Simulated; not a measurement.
**Polarisability and absorbance of two-dimensional CuS2 (model structure)**

Aim: how much light one layer of CuS2 (model structure) absorbs, and at which energies. The structure is a model built here, which may or may not match a known phase.

Program: an electronic-structure code. Level of theory: DFT, PBE, plane-wave PAW, default files, scalar-relativistic, independent-particle optical response without local fields. Results are calculated unless marked as measured.

## (1) The starting structure

The cell holds 6 atoms: 2 Cu and 4 S. Cell: a = 3.576 Å, b = 5.498 Å, c = 34.276 Å, α = 90.0°, β = 90.0°, γ = 90.0°. All O replaced by S in a single layer of CuO2. Vacuum lies along c. The height across the vacuum is the one that the program set for its solve, not the one typed.

## (2) Relaxation

Spectra hang on bond lengths, so the cell is first brought to its minimum.

This step: DFT, PBE, plane-wave PAW, default files, scalar-relativistic, relaxation.

The input, input.yaml:

```yaml
crystal:
  lattice:
    - [3.57648434, 0.0, 0.0]
    - [0.0, 5.49837993, 0.0]
    - [0.0, 0.0, 20.13762492]
  atoms:
    - { symbol: Cu, position: [0.0, 0.0, 0.55420963] }
    - { symbol: Cu, position: [0.5, 0.5, 0.44579037] }
    - { symbol: S, position: [0.0, 0.5, 0.52553022] }
    - { symbol: S, position: [0.0, 0.5, 0.36994849] }
    - { symbol: S, position: [0.5, 0.0, 0.47446978] }
    - { symbol: S, position: [0.5, 0.0, 0.63005151] }
  periodic: [true, true, false]
kpoints:
  mp_grid: { grid: [8, 5, 1] }
scf:
  occupations: { method: fermi_dirac, width: 0.05 }
hamiltonian:
  xc: pbe
  pseudopotentials: { kind: paw }
output:
  forces: true
  stress: true
relax:
  f_tol: 0.02
  max_steps: 50
  cell: {}
```

Launch:

```bash
$ dft run input.yaml --threads 4 --pin off --max-ram 8192MiB --backend cpu --events-out ev --progress --plain --runs-dir out
```

Numbers of over 12 decimals in the logs are rounded to 6 here.

The log of the run:

```text
Warning: crystal.periodic: the lattice vector that does not repeat stood 0.000° off the slab's normal, 20.138 Å along it as the deck builds it. The run solves the slab on a vector along the normal, 34.276 Å long, with every atom where it was (on the deck's vector they left 14.90 Å outside them, and the widest stretch free of ions among them is 1.53 Å). A fractional position that the run reports is one of the run's ce [...]
crystal.periodic: the lattice vector that does not repeat stood 0.000° off the slab's normal, 20.138 Å along it as the deck builds it. The run solves the slab on a vector along the normal, 34.276 Å long, with every atom where it was (on the deck's vector they left 14.90 Å outside them, and the widest stretch free of ions among them is 1.53 Å). A fractional position that the run reports is one of the run's cell, which [...]
Engine: dft, x86_64-unknown-linux-gnu
Pseudopotentials: kind: paw
Pseudopotential: Cu, paw, valence charge 19, recommended cutoff 420 eV (normal), Cu.paw
Pseudopotential: S, paw, valence charge 6, recommended cutoff 420 eV (normal), S.paw
Functional definition: PBE
  parameter kappa = 0.804
  parameter beta = 0.066725
  exchange = pbe_x(kappa = kappa, mu = beta*pi^2/3)
  correlation = pbe_c(beta = beta)
Crystal: 6 atoms, lattice volume = 674.027 Å³
Basis set: ecut = 420 eV, 13043 PW (Γ), exchange–correlation on 48×80×480 points (8 copies of the dense FFT grid, shifted against one another)
Bands: 38, of which v1, the nominal top of the filled ones, is band 31 counted from 1 (30 counted from 0)
Symmetry: 8 space group operations
Space group: Pmmn (ITA 59), of the structure as read, at distance tolerance 8.8e-5 Å
k-points: 15 of 40
Non-local potential: Cu, projectors of the file, l = 0: 3, l = 1: 2, l = 2: 3, l = 3: 1
Non-local potential: S, projectors of the file, l = 0: 2, l = 1: 2, l = 2: 2
PAW form: soft (Blöchl's): semilocal exchange-correlation on the pseudo side does not see the compensation charge
PAW one-centre angular grid: Cu, 590 points (default); XC on 64 Gauss nodes
PAW one-centre angular grid: S, 110 points (default); XC on 64 Gauss nodes
Initial density: superposition of atomic densities (neutral atoms: chi_scale 0, normalization atom), corrected by the library's trained network
Initial wavefunctions: pseudopotential atomic-orbital guess
Functional: x = pbe(κ = 0.804, μ = 0.219515), c = pbe(β = 0.066725)
SCF iter   1: F=—  HF=-16855.964678 eV  |F-HF|=—  |Δ(HF+E_count)|=         —  Δρ=3.30e-3  dr2=1.52e-1  ethr=1.77e-3  ⟨swp⟩=14.9  Hψ=3549  notcnv=0
preconditioner: auto → LDOS  [metal: Δε(μ)=0.086 eV  Ē_g=7.785 eV  σ=0.050 eV  W_gap=0.40  n_scr=58 (ndim 8)  ℏωp=9.7 eV  f_vac=0.774  D(μ)=6.45/eV (n_scr^D=28)  β→1.0]
SCF iter   2: F=—  HF=-16855.951981 eV  |F-HF|=—  |Δ(HF+E_count)|=   1.27e-2  Δρ=1.14e-3  dr2=4.40e-3  ethr=2.45e-4  ⟨swp⟩=4.3  Hψ=1126  notcnv=0
SCF iter   3: F=—  HF=-16855.954117 eV  |F-HF|=—  |Δ(HF+E_count)|=   2.14e-3  Δρ=1.04e-3  dr2=1.13e-2  ethr=7.10e-6  ⟨swp⟩=3.7  Hψ=1482  notcnv=0
SCF iter   4: F=—  HF=-16855.952999 eV  |F-HF|=—  |Δ(HF+E_count)|=   1.12e-3  Δρ=4.00e-4  dr2=6.79e-4  ethr=7.10e-6  ⟨swp⟩=2.1  Hψ=878  notcnv=0
SCF iter   5: F=—  HF=-16855.953126 eV  |F-HF|=—  |Δ(HF+E_count)|=   1.28e-4  Δρ=1.36e-4  dr2=1.12e-4  ethr=1.10e-6  ⟨swp⟩=2.5  Hψ=1035  notcnv=0
SCF iter   6: F=—  HF=-16855.953112 eV  |F-HF|=—  |Δ(HF+E_count)|=   1.50e-5  Δρ=4.71e-5  dr2=9.65e-6  ethr=1.80e-7  ⟨swp⟩=1.8  Hψ=787  notcnv=0
SCF iter   7: F=—  HF=-16855.953474 eV  |F-HF|=—  |Δ(HF+E_count)|=   3.62e-4  Δρ=1.05e-5  dr2=1.08e-6  ethr=1.56e-8  ⟨swp⟩=2.7  Hψ=1060  notcnv=0
SCF iter   8: F=—  HF=-16855.953474 eV  |F-HF|=—  |Δ(HF+E_count)|=   2.02e-7  Δρ=1.16e-5  dr2=8.57e-7  ethr=1.75e-9  ⟨swp⟩=3.0  Hψ=1050  notcnv=0
SCF iter   9: F=—  HF=-16855.953474 eV  |F-HF|=—  |Δ(HF+E_count)|=   3.65e-7  Δρ=5.62e-6  dr2=2.80e-7  ethr=1.38e-9  ⟨swp⟩=1.1  Hψ=623  notcnv=0
SCF iter  10: F=-16855.953474 eV  HF=-16855.953474 eV  |F-HF|=3.24e-7  |Δ(HF+E_count)|=   9.98e-8  Δρ=6.29e-7  dr2=1.84e-9  ethr=1.61e-10  ⟨swp⟩=5.0  Hψ=2202  notcnv=0
SCF 1 converged in 10 iterations: F = -16855.953474 eV  dr2 = 1.84e-9
  greatest PAW one-centre occupation: 1.000 electrons in one spin orbital (limit 2), on the Cu atom at site 1 (counted from 0), in its partial waves of l = 0
relax step   1: F+E_penalty+E_count = -16855.95347407 eV  Δ(F+E_penalty+E_count) = +0.000e0 eV  max|allowed force component| = 1.350e0 eV/Å  Δτ_max = 0.0000 Å  P = -6.173 N/m  Ω = 674.027 Å³  fix = [c, alpha, beta]  reactions: c +0.000 N/m  (10 SCF iters, dr2 threshold 1.00e-7 eV, accepted)
Crystal: 6 atoms, lattice volume = 645.427 Å³
Basis set: ecut = 420 eV, 12565 PW (Γ), exchange–correlation on 48×80×480 points (8 copies of the dense FFT grid, shifted against one another)
Initial density: handed on by an earlier stage of this run
Initial wavefunctions: those handed on with the density
iter 1 solved again at ethr=1.26e-3 eV; its pass at ethr=3.10e-3 eV (dr2=7.79e-1 eV) is discarded
SCF iter   1: F=—  HF=-16856.735589 eV  |F-HF|=—  |Δ(HF+E_count)|=         —  Δρ=1.32e-2  dr2=7.81e-1  ethr=1.26e-3  ⟨swp⟩=1.9  Hψ=3252  notcnv=0
preconditioner: auto → LDOS  [metal: Δε(μ)=0.053 eV  Ē_g=8.153 eV  σ=0.050 eV  W_gap=0.24  n_scr=60 (ndim 8)  ℏωp=9.9 eV  f_vac=0.782  D(μ)=6.12/eV (n_scr^D=28)  β→1.0]
SCF iter   2: F=—  HF=-16856.640355 eV  |F-HF|=—  |Δ(HF+E_count)|=   9.52e-2  Δρ=5.35e-3  dr2=1.22e-1  ethr=1.26e-3  ⟨swp⟩=4.3  Hψ=1513  notcnv=0
SCF iter   3: F=—  HF=-16856.631636 eV  |F-HF|=—  |Δ(HF+E_count)|=   8.72e-3  Δρ=5.90e-3  dr2=1.73e-1  ethr=1.98e-4  ⟨swp⟩=4.0  Hψ=1383  notcnv=0
SCF iter   4: F=—  HF=-16856.619011 eV  |F-HF|=—  |Δ(HF+E_count)|=   1.26e-2  Δρ=3.27e-3  dr2=5.36e-2  ethr=1.98e-4  ⟨swp⟩=2.1  Hψ=723  notcnv=0
SCF iter   5: F=—  HF=-16856.614063 eV  |F-HF|=—  |Δ(HF+E_count)|=   4.95e-3  Δρ=1.03e-3  dr2=5.52e-3  ethr=8.65e-5  ⟨swp⟩=2.2  Hψ=931  notcnv=0
SCF iter   6: F=—  HF=-16856.614698 eV  |F-HF|=—  |Δ(HF+E_count)|=   6.35e-4  Δρ=2.18e-4  dr2=2.91e-4  ethr=8.91e-6  ⟨swp⟩=2.4  Hψ=1013  notcnv=0
SCF iter   7: F=—  HF=-16856.615033 eV  |F-HF|=—  |Δ(HF+E_count)|=   3.35e-4  Δρ=9.51e-5  dr2=4.41e-5  ethr=4.69e-7  ⟨swp⟩=2.0  Hψ=963  notcnv=0
SCF iter   8: F=—  HF=-16856.615033 eV  |F-HF|=—  |Δ(HF+E_count)|=   4.57e-7  Δρ=1.57e-5  dr2=2.00e-6  ethr=7.11e-8  ⟨swp⟩=2.8  Hψ=1158  notcnv=0
SCF iter   9: F=-16856.615033 eV  HF=-16856.615033 eV  |F-HF|=3.19e-7  |Δ(HF+E_count)|=   6.71e-7  Δρ=7.01e-6  dr2=4.01e-7  ethr=9.68e-10  ⟨swp⟩=5.9  Hψ=2406  notcnv=0
SCF 2 converged in 9 iterations: F = -16856.615033 eV  dr2 = 4.01e-7
[...]
SCF iter   9: F=-16856.747824 eV  HF=-16856.747823 eV  |F-HF|=9.73e-7  |Δ(HF+E_count)|=   7.16e-6  Δρ=3.81e-6  dr2=8.03e-8  ethr=8.54e-10  ⟨swp⟩=3.5  Hψ=2460  notcnv=0
SCF 3 converged in 9 iterations: F = -16856.747824 eV  dr2 = 8.03e-8
relax step   3: F+E_penalty+E_count = -16856.74782356 eV  Δ(F+E_penalty+E_count) = -1.328e-1 eV  max|allowed force component| = 3.654e-1 eV/Å  Δτ_max = 0.1784 Å  P = +1.693 N/m  Ω = 607.653 Å³  energy of the carried Pulay correction = +1.690e-3 eV  fix = [c, alpha, beta]  reactions: c +0.000 N/m  (9 SCF iters, dr2 threshold 6.00e-7 eV, accepted)
[...]
relax step   4: F+E_penalty+E_count = -16856.79260559 eV  Δ(F+E_penalty+E_count) = -4.478e-2 eV  max|allowed force component| = 1.386e-1 eV/Å  Δτ_max = 0.1164 Å  P = +0.460 N/m  Ω = 597.375 Å³  energy of the carried Pulay correction = +1.968e-3 eV  fix = [c, alpha, beta]  reactions: c +0.000 N/m  (7 SCF iters, dr2 threshold 6.00e-7 eV, accepted)
[...]
relax step   5: F+E_penalty+E_count = -16856.79528903 eV  Δ(F+E_penalty+E_count) = -2.683e-3 eV  max|allowed force component| = 3.576e-2 eV/Å  Δτ_max = 0.0228 Å  P = +0.059 N/m  Ω = 595.479 Å³  energy of the carried Pulay correction = +2.020e-3 eV  fix = [c, alpha, beta]  reactions: c +0.000 N/m  (6 SCF iters, dr2 threshold 6.00e-7 eV, accepted)
[...]
relax step   6: F+E_penalty+E_count = -16856.79625273 eV  Δ(F+E_penalty+E_count) = -9.637e-4 eV  max|allowed force component| = 2.536e-2 eV/Å  Δτ_max = 0.0184 Å  P = +0.054 N/m  Ω = 597.925 Å³  energy of the carried Pulay correction = +1.953e-3 eV  fix = [c, alpha, beta]  reactions: c +0.000 N/m  (7 SCF iters, dr2 threshold 7.99e-8 eV, accepted)
[...]
relax step   7: F+E_penalty+E_count = -16856.79638991 eV  Δ(F+E_penalty+E_count) = -1.372e-4 eV  max|allowed force component| = 5.637e-3 eV/Å  Δτ_max = 0.0039 Å  P = +0.015 N/m  Ω = 598.254 Å³  energy of the carried Pulay correction = +1.944e-3 eV  fix = [c, alpha, beta]  reactions: c +0.000 N/m  (6 SCF iters, dr2 threshold 4.02e-8 eV, accepted)
[...]
relax step   8: F+E_penalty+E_count = -16856.79642209 eV  Δ(F+E_penalty+E_count) = -3.218e-5 eV  max|allowed force component| = 1.813e-3 eV/Å  Δτ_max = 0.0009 Å  P = +0.006 N/m  Ω = 597.740 Å³  energy of the carried Pulay correction = +1.958e-3 eV  fix = [c, alpha, beta]  reactions: c +0.000 N/m  (7 SCF iters, dr2 threshold 3.38e-9 eV, accepted)
Basis set: ecut = 420 eV, 11725 PW (Γ), exchange–correlation on 48×72×480 points (8 copies of the dense FFT grid, shifted against one another)
Initial wavefunctions: pseudopotential atomic-orbital guess (no wavefunctions were taken with the density)
iter 1 solved again at ethr=1.59e-6 eV; its pass at ethr=3.10e-3 eV (dr2=9.87e-4 eV) is discarded
SCF iter   1: F=—  HF=-16856.793396 eV  |F-HF|=—  |Δ(HF+E_count)|=         —  Δρ=6.16e-5  dr2=4.23e-6  ethr=1.59e-6  ⟨swp⟩=4.6  Hψ=5949  notcnv=0
eigensolver tolerance schedule: the retry pair's looser diagonalisation over-reported the residual by 232.19 of it (diagonalisation noise at 0.14 of the residual, at the tolerance the schedule requests for it); recorded, not acted on — ethr = c·dr2/N_el stays at c = 1.0e-1
preconditioner: auto → LDOS  [metal: Δε(μ)=0.021 eV  Ē_g=8.571 eV  σ=0.050 eV  W_gap=0.11  n_scr=56 (ndim 8)  ℏωp=10.3 eV  f_vac=0.781  D(μ)=4.96/eV (n_scr^D=12)  β→1.0]
SCF iter   2: F=—  HF=-16856.793940 eV  |F-HF|=—  |Δ(HF+E_count)|=   5.44e-4  Δρ=3.06e-4  dr2=4.22e-4  ethr=6.82e-9  ⟨swp⟩=4.5  Hψ=1838  notcnv=0
SCF iter   3: F=—  HF=-16856.793865 eV  |F-HF|=—  |Δ(HF+E_count)|=   7.47e-5  Δρ=9.26e-5  dr2=4.83e-5  ethr=6.82e-9  ⟨swp⟩=2.1  Hψ=1083  notcnv=0
SCF iter   4: F=—  HF=-16856.793886 eV  |F-HF|=—  |Δ(HF+E_count)|=   2.07e-5  Δρ=9.30e-5  dr2=3.57e-5  ethr=6.82e-9  ⟨swp⟩=3.0  Hψ=1224  notcnv=0
SCF iter   5: F=—  HF=-16856.793885 eV  |F-HF|=—  |Δ(HF+E_count)|=   1.29e-6  Δρ=5.16e-6  dr2=2.76e-7  ethr=6.82e-9  ⟨swp⟩=2.6  Hψ=1164  notcnv=0
SCF iter   6: F=—  HF=-16856.793886 eV  |F-HF|=—  |Δ(HF+E_count)|=   1.02e-6  Δρ=1.55e-6  dr2=2.12e-8  ethr=4.44e-10  ⟨swp⟩=2.9  Hψ=1073  notcnv=0
SCF iter   7: F=—  HF=-16856.793887 eV  |F-HF|=—  |Δ(HF+E_count)|=   7.08e-7  Δρ=5.02e-7  dr2=1.69e-9  ethr=3.42e-11  ⟨swp⟩=2.9  Hψ=1109  notcnv=0
SCF iter   8: F=—  HF=-16856.793887 eV  |F-HF|=—  |Δ(HF+E_count)|=   8.17e-9  Δρ=1.83e-7  dr2=7.41e-10  ethr=2.72e-12  ⟨swp⟩=3.1  Hψ=1259  notcnv=0
SCF iter   9: F=-16856.793887 eV  HF=-16856.793887 eV  |F-HF|=2.27e-9  |Δ(HF+E_count)|=   1.42e-8  Δρ=3.30e-8  dr2=7.92e-12  ethr=1.00e-12  ⟨swp⟩=8.1  Hψ=3904  notcnv=0
SCF 9 converged in 9 iterations: F = -16856.793887 eV  dr2 = 7.92e-12
relax step   9: F+E_penalty+E_count = -16856.79388665 eV  Δ(F+E_penalty+E_count) = +2.535e-3 eV  max|allowed force component| = 1.820e-3 eV/Å  Δτ_max = 0.0000 Å  P = +0.012 N/m  Ω = 597.740 Å³  fix = [c, alpha, beta]  reactions: c +0.000 N/m  stress off target by 3.22e-2 N/m on what of the cell is left free  SCF on the basis re-selected at this cell (its energy is not comparable with the rows above)  (9 SCF iters)
basis re-selected at this cell: Δ(F+E_penalty+E_count) = +2.535e-3 eV, ΔP = +0.006 N/m vs the last step (what re-selecting the basis moved, of the pressure what is left beyond the Pulay correction that the steps carried, after the strain that the cell walked since its last selection, with what the two solves' SCF thresholds leave and, on support functions, any second-order correction that the steps lacked; it is no measure of the basis error at this ecutwfc). The dense FFT grid was sized anew with the basis: this SCF ran on 24×36×240 points, the steps before it on 24×40×240, so part of this shift can come from that change (see relax.cell in the input reference). [rest of the remark cut]
SCF converged after 9 iterations
Free energy (F): -16856.793887 eV
Harris-Foulkes:  -16856.793887 eV  (|F-HF|=2.27e-9)
Internal energy: -16856.751736 eV  (E = F + TS)
E sigma→0 (E₀):  -16856.772811 eV
Entropy (-TS):   -0.042151 eV (-7.025 meV/atom)
Fermi energy:    -6.215755 eV
--- Per-component energies (eV) ---
  E_band       = -1907.027308
  E_kinetic    = 1015.282977
  E_local      = -151710.206864  (includes V_loc(G=0)·N_el)
  E_nonlocal   = 879.404608
  E_hartree    = 74689.495888
  E_xc         = -563.600319
  E_vxc        = -575.548310  (∫ρ·V_xc dr)
  E_paw        = -5711.369886  (= ΣΔE_a)
  E_vpaw       = -894.951697  (= ΣTr[D̂ρ^β])
  E_aug_tail   = 0.000559  (compensation charges beyond the density's cutoff)
  E_ewald      = 64544.241301
  E_smearing   = -0.042151  (= −TS)
  E_closure    = -0.000000  (closes the sum)
  Σ components = -16856.793887   (vs F -16856.793887, Δ=0.00e0)
--- Forces (eV/Å), atoms counted from 1 ---
  atom   1  Cu     0.00000000     0.00000000     0.00182015
  atom   2  Cu     0.00000000     0.00000000    -0.00182015
  atom   3  S      0.00000000     0.00000000    -0.00099827
  atom   4  S      0.00000000     0.00000000     0.00166205
  atom   5  S      0.00000000     0.00000000     0.00099827
  atom   6  S      0.00000000     0.00000000    -0.00166205
  max |Σ_I F_I| component: 0.00e0 eV/Å
--- 2D stress c σ (N/m, compression-positive) ---
       -0.008242       0.000000       0.000000
        0.000000       0.032182       0.000000
        0.000000       0.000000       0.000000
  P = ½ c Tr σ = 0.0120 N/m
--- Relaxed structure (8 steps of the walk, 8 accepted, 1 SCFs on fresh bases) ---
  F+E_penalty+E_count = -16856.79388665 eV   max|allowed force component| = 1.820e-3 eV/Å   (the final SCF, on the basis selected at the relaxed cell)
  cell:  # Å, volume = 597.7395 Å³
    - [3.400679, 0.0, 0.0]
    - [0.0, 5.128139, 0.0]
    - [0.0, 0.0, 34.275714]
  atoms:
    - { symbol: Cu, position: [0, 0.0, 0.321236] }
    - { symbol: Cu, position: [0.5, 0.500000, 0.266283] }
    - { symbol: S, position: [0, 0.500000, 0.309268] }
    - { symbol: S, position: [0, 0.500000, 0.224355] }
    - { symbol: S, position: [0.5, 0.0, 0.278250] }
    - { symbol: S, position: [0.5, 0.0, 0.363164] }
```

It took 70 s on 4 threads of Intel Xeon Platinum 8259CL at 2.50GHz (Skylake/Cascade Lake), shared host; peak memory 1.2 GiB.

With the open boundary the program solves in a cell lengthened to 34.3 Å along the normal; volumes below are of that cell.

The steps of the relaxation:

```tsv
step	energy less that of the first step (eV)	largest force component (eV/Å)	volume (Å³)
1	0.0000	1.3503	674.03
2	-0.6616	0.6059	645.43
3	-0.7943	0.3654	607.65
4	-0.8391	0.1386	597.38
5	-0.8418	0.0358	595.48
6	-0.8428	0.0254	597.92
7	-0.8429	0.0056	598.25
8	-0.8429	0.0018	597.74
9*	-0.8404	0.0018	597.74
```

Relaxation steps marked * repeat the geometry before them on a plane-wave basis chosen anew for their cell, so energy and pressure can jump there.

Forces are held to the 8 operations that the run works with; a distortion that breaks them can't arise in this run.

```tsv
cell as run	before	after	change
a (Å)	3.576	3.401	-4.9 %
b (Å)	5.498	5.128	-6.7 %
```

The atoms that moved most (Å, along periodic axes as changes of fractional coordinates times the final cell, across vacuum about the mean position):

```tsv
atom	dx	dy	dz	length
S6	0.000	0.000	-0.240	0.240
S4	0.000	0.000	0.240	0.240
Cu1	0.000	0.000	-0.150	0.150
Cu2	0.000	0.000	0.150	0.150
S3	0.000	0.000	0.017	0.017
S5	0.000	0.000	-0.017	0.017
```

The relaxed structure:

```xyz
6
Lattice="3.4007 0.0000 0.0000 0.0000 5.1281 0.0000 0.0000 0.0000 34.2757" Properties=species:S:1:pos:R:3
Cu    0.0000    0.0000   11.0106
Cu    1.7003    2.5641    9.1270
S     0.0000    2.5641   10.6004
S     0.0000    2.5641    7.6899
S     1.7003    0.0000    9.5372
S     1.7003    0.0000   12.4477
```

The relaxation ends with a largest force component of 0.0018 eV/Å.

(Continued in part 2 of 2.)

[Logs are printed without paths, hosts, clocks, repeated set-up lines and the standing remarks that a program may print on its own settings, such as how far it seeks lower states.]

[Hosts, paths, dates, database ids (printed as entryN), source tags and the programs' standing remarks are cut or masked in the printed files.]
